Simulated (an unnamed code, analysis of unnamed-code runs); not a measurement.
# A defect in a sheet: V_Cl-H in monolayer RhCl3, part 3 of 3

We look for the structure, spin, formation energy and gap states of neutral V_Cl-H in monolayer RhCl3. Model: a cell of 32 host atoms with 1 Cl taken out and 1 H put in.

unnamed code; plane-wave PAW DFT, PBE, LDA and PBEsol; supercells relaxed in a periodic cell with vacuum, the primitive cell and the final single points with the Coulomb interaction cut along the normal.

So far, gap on the k-mesh (eV): step 4 (band edges against the vacuum level) 1.65.

## (7) The same structures under LDA

Level of this step: plane-wave PAW DFT, LDA, Coulomb cut-off along the normal; single point of a defect in a monolayer on the structure relaxed with PBE (unnamed code).

LDA on the structures relaxed with PBE shows how much of the energy belongs to the functional at a fixed structure; lattice and atoms are not at rest under it.

File q0.point.lda/input.yaml:

```yaml
crystal:
  lattice:
    - [12.14867654, -0.0034995, 0.0]
    - [-6.07232546, 10.52222493, 0.0]
    - [0.0, 0.0, 32.0]
  atoms:
    - { symbol: Rh, position: [0.34404124, 0.00736553, 0.5011575] }
    - { symbol: Rh, position: [0.00707752, 0.34424366, 0.50118873] }
[... 6 atom lines left out ...]
    - { symbol: Rh, position: [0.3480589, 0.49355754, 0.4973368] }
[... 3 atom lines left out ...]
    - { symbol: Cl, position: [0.37057125, 0.65823129, 0.5436658] }
[... 4 atom lines left out ...]
    - { symbol: Rh, position: [0.49340294, 0.34837718, 0.49733335] }
    - { symbol: Cl, position: [0.65802194, 0.37090269, 0.54369057] }
[... 3 atom lines left out ...]
    - { symbol: Cl, position: [0.66950813, 0.50550292, 0.45953691] }
[... 8 atom lines left out ...]
    - { symbol: H, position: [0.46568084, 0.46569894, 0.52188265] }
  periodic: [true, true, false]
basis:
  ecutwfc: 420
  xc_grid: 2
hamiltonian:
  xc: lda
kpoints:
  mp_grid: { grid: [1, 1, 1] }
scf:
  occupations: { method: fixed }
  max_iter: 80
output:
  forces: true
  eigenvalues: true
checkpoint:
  write: "../q0.point.lda.run"
  compress: false
  write_wavefunctions: false
  write_every: 100000
```

On the command line:

```console
$ dft run input.yaml --threads 4 --pin off --max-ram 10362MiB --backend cpu --events-out ev --progress --plain --runs-dir out
```

Numbers of over 12 decimals in the logs are rounded to 6 here.

The log of the run:

```text
[...]
Crystal: 32 atoms, lattice volume = 4089.915 Å³
Basis set: ecut = 420 eV, 79881 PW (Γ), exchange–correlation on 180×180×432 points (8 copies of the dense FFT grid, shifted against one another)
Bands: 181, of which v1, the nominal top of the filled ones, is band 149 counted from 1 (148 counted from 0)
Symmetry: 1 space group operations
[...]
k-points: 1
[...]
SCF iter   1: F=—  HF=-74275.687480 eV  |F-HF|=—  |Δ(HF+E_count)|=         —  Δρ=3.84e-3  dr2=6.05e-1  ethr=1.77e-3  ⟨swp⟩=7.0  Hψ=856  notcnv=0  defer=28
[...]
SCF iter  12: F=-74275.563509 eV  HF=-74275.563509 eV  |F-HF|=1.32e-7  |Δ(HF+E_count)|=   2.18e-7  Δρ=1.25e-6  dr2=9.24e-8  ethr=3.36e-11  ⟨swp⟩=39.0  Hψ=1750  notcnv=0
SCF 1 converged in 12 iterations: F = -74275.563509 eV  dr2 = 9.24e-8
[...]
SCF converged after 12 iterations
Free energy (F): -74275.563509 eV
[...]
Internal energy: -74275.563509 eV  (E = F + TS)
E sigma→0 (E₀):  -74275.563509 eV
Fermi energy:    -6.682844 eV
[...]
--- Forces (eV/Å), atoms counted from 1 ---
  atom   1  Rh    -0.02507325    -0.01704732    -0.00416080
  atom   2  Rh     0.00319816    -0.02392015    -0.00431012
  [... 1 atom left out ...]
  atom   4  Cl    -0.14373220     0.25959666    -0.61609528
  atom   5  Cl     0.29285190     0.00017446    -0.61524658
  atom   6  Cl     0.17256208     0.30154487     0.70900600
  [... 2 atoms left out ...]
  atom   9  Rh    -0.15129148    -0.02824985    -0.13893052
  [... 3 atoms left out ...]
  atom  13  Cl     0.24752110     0.03029973    -0.66442687
  [... 1 atom left out ...]
  atom  15  Cl    -0.29513318    -0.04090709     0.60000016
  [... 2 atoms left out ...]
  atom  18  Rh     0.05013769    -0.15143302    -0.14187718
  atom  19  Cl    -0.09644223     0.22788322    -0.66832309
  [... 3 atoms left out ...]
  atom  23  Cl     0.11110079    -0.27190714     0.60121042
  [... 8 atoms left out ...]
  atom  32  H     -0.03349644    -0.04842876    -0.10937036
  max |Σ_I F_I| component: 3.77e-6 eV/Å
--- Band table (eV) ---
[...]
° read free of the cell's end (the report's vacuum.weakly_bound_levels)
```

Run time: 13 s. Hardware: 4 threads of Intel Xeon 6975P-C (Granite Rapids), shared host; peak memory 2.8 GiB; 48 s of CPU time.

Formation energy from total energies, with Cl (Cl2 molecule) and H (H2 molecule) as references:

| total moment (μB) | formation energy (eV) |
| --- | --- |
| 0 | 2.03 |
| 2 | 2.72 |

At the limits that the elements set: 2.03 eV (Cl-rich) and 0.94 eV (Rh-rich); other compounds of these elements are not counted.

Against PBE the formation energy goes from 1.66 to 2.03 eV.

## (8) The same structures under PBEsol

PBEsol on the structures relaxed with PBE shows how much of the energy belongs to the functional at a fixed structure; lattice and atoms are not at rest under it.

q0.point.pbesol/input.yaml, as its differences from q0.point.lda/input.yaml of step 7:

```diff
@@ -24,3 +24,3 @@
 hamiltonian:
-  xc: lda
+  xc: pbesol
 kpoints:
@@ -34,3 +34,3 @@
 checkpoint:
-  write: "../q0.point.lda.run"
+  write: "../q0.point.pbesol.run"
   compress: false
```

The log of the run:

```text
[...]
Crystal: 32 atoms, lattice volume = 4089.915 Å³
Basis set: ecut = 420 eV, 79881 PW (Γ), exchange–correlation on 180×180×432 points (8 copies of the dense FFT grid, shifted against one another)
Bands: 181, of which v1, the nominal top of the filled ones, is band 149 counted from 1 (148 counted from 0)
Symmetry: 1 space group operations
[...]
k-points: 1
[...]
SCF iter   1: F=—  HF=-75143.092551 eV  |F-HF|=—  |Δ(HF+E_count)|=         —  Δρ=3.01e-3  dr2=4.67e-1  ethr=1.77e-3  ⟨swp⟩=7.0  Hψ=831  notcnv=0  defer=28
[...]
SCF iter  12: F=-75142.998173 eV  HF=-75142.998173 eV  |F-HF|=6.97e-8  |Δ(HF+E_count)|=   1.32e-7  Δρ=9.50e-7  dr2=3.95e-8  ethr=3.36e-11  ⟨swp⟩=46.0  Hψ=1795  notcnv=0
SCF 1 converged in 12 iterations: F = -75142.998173 eV  dr2 = 3.95e-8
[...]
SCF converged after 12 iterations
Free energy (F): -75142.998173 eV
[...]
Internal energy: -75142.998173 eV  (E = F + TS)
E sigma→0 (E₀):  -75142.998173 eV
Fermi energy:    -6.496083 eV
[...]
--- Forces (eV/Å), atoms counted from 1 ---
  atom   1  Rh    -0.01867012    -0.01254095    -0.00109230
  atom   2  Rh     0.00377070    -0.01621161    -0.00117936
  [... 1 atom left out ...]
  atom   4  Cl    -0.09393911     0.17458827    -0.38295874
  atom   5  Cl     0.19426770     0.00049584    -0.38199068
  atom   6  Cl     0.11251659     0.19776870     0.43326073
  [... 2 atoms left out ...]
  atom   9  Rh    -0.09675728    -0.02257751    -0.09174765
  [... 3 atoms left out ...]
  atom  13  Cl     0.16487083     0.01804621    -0.40863771
  [... 1 atom left out ...]
  atom  15  Cl    -0.19784293    -0.02750086     0.37369470
  [... 2 atoms left out ...]
  atom  18  Rh     0.02785115    -0.10119863    -0.09468260
  atom  19  Cl    -0.06574226     0.15006850    -0.41255361
  [... 3 atoms left out ...]
  atom  23  Cl     0.07419573    -0.18090324     0.37461487
  [... 8 atoms left out ...]
  atom  32  H     -0.01951404    -0.02436043    -0.06343491
  max |Σ_I F_I| component: 1.17e-4 eV/Å
--- Band table (eV) ---
[...]
° read free of the cell's end (the report's vacuum.weakly_bound_levels)
```

It took 14 s on 4 threads; peak memory 3.2 GiB.

Formation energy from total energies, with Cl (Cl2 molecule) and H (H2 molecule) as references:

| total moment (μB) | formation energy (eV) |
| --- | --- |
| 0 | 1.85 |
| 2 | 2.51 |

At the limits that the elements set: 1.85 eV (Cl-rich) and 0.89 eV (Rh-rich); other compounds of these elements are not counted.

Against PBE the formation energy goes from 1.66 to 1.85 eV.

## (9) Outcome

| Item | Value |
| --- | --- |
| valence top of the perfect sheet below vacuum | 6.57 eV |
| gap of the perfect sheet (PBE) | 1.65 eV |
| largest displacement, common shift taken out | 0.53 Å |
| atoms nearest to the centre | H 0.69, Rh 2.24, Rh 2.25, Cl 3.03, Cl 3.04, Cl 3.25, Cl 3.25 Å |
| formation energy, elements as references (PBE) | 1.66 eV |
| formation energy, elements as references (LDA) | 2.03 eV |
| formation energy, elements as references (PBEsol) | 1.85 eV |
| moment of the lowest state among those obtained | 0 μB |
| levels over 0.1 eV inside the gap, on about a quarter of the atoms or fewer | 1 |
| further levels over 0.1 eV inside the gap, spread wider | 1 |

What this shows: Under PBE the neutral defect costs 1.66 eV against the perfect sheet and the elements' reference phases, lowest with the moment held at 0 μB; the state with 2 μB lies 0.67 eV higher. The two ended in unlike structures (atoms up to 0.6 Å apart), and neither moment was tried on the other's structure, so this difference is not that of the spin alone. 1 localised Kohn–Sham level lies inside the gap, counting those on about a quarter of the atoms or fewer and clear of the band edges; the lowest empty one is 0.65 eV below the conduction bottom. 1 more level lies inside the gap, spread over more atoms. Across PBE, LDA and PBEsol the formation energy spans 0.38 eV on one structure. What this leaves open: the images lie 12.1 Å apart in the plane; semilocal functionals make the gap too small and spread bound carriers; Kohn–Sham levels are not transition levels, and excitons, strong in sheets, are left out; the binding of the gas molecule that sets a chemical potential is uncorrected; a free-standing sheet, no substrate.

[Logs are printed without paths, hosts, clocks, repeated set-up lines and the standing remarks that a program may print on its own settings, such as how far it seeks lower states.]

[Hosts, paths, dates, database ids (printed as entryN), source tags and the programs' standing remarks are cut or masked in the printed files.]

[Maps of the electrostatic potential energy from the unnamed code leave out the sawtooth potential of an applied field or a dipole correction, so their vacuum need not be flat.]
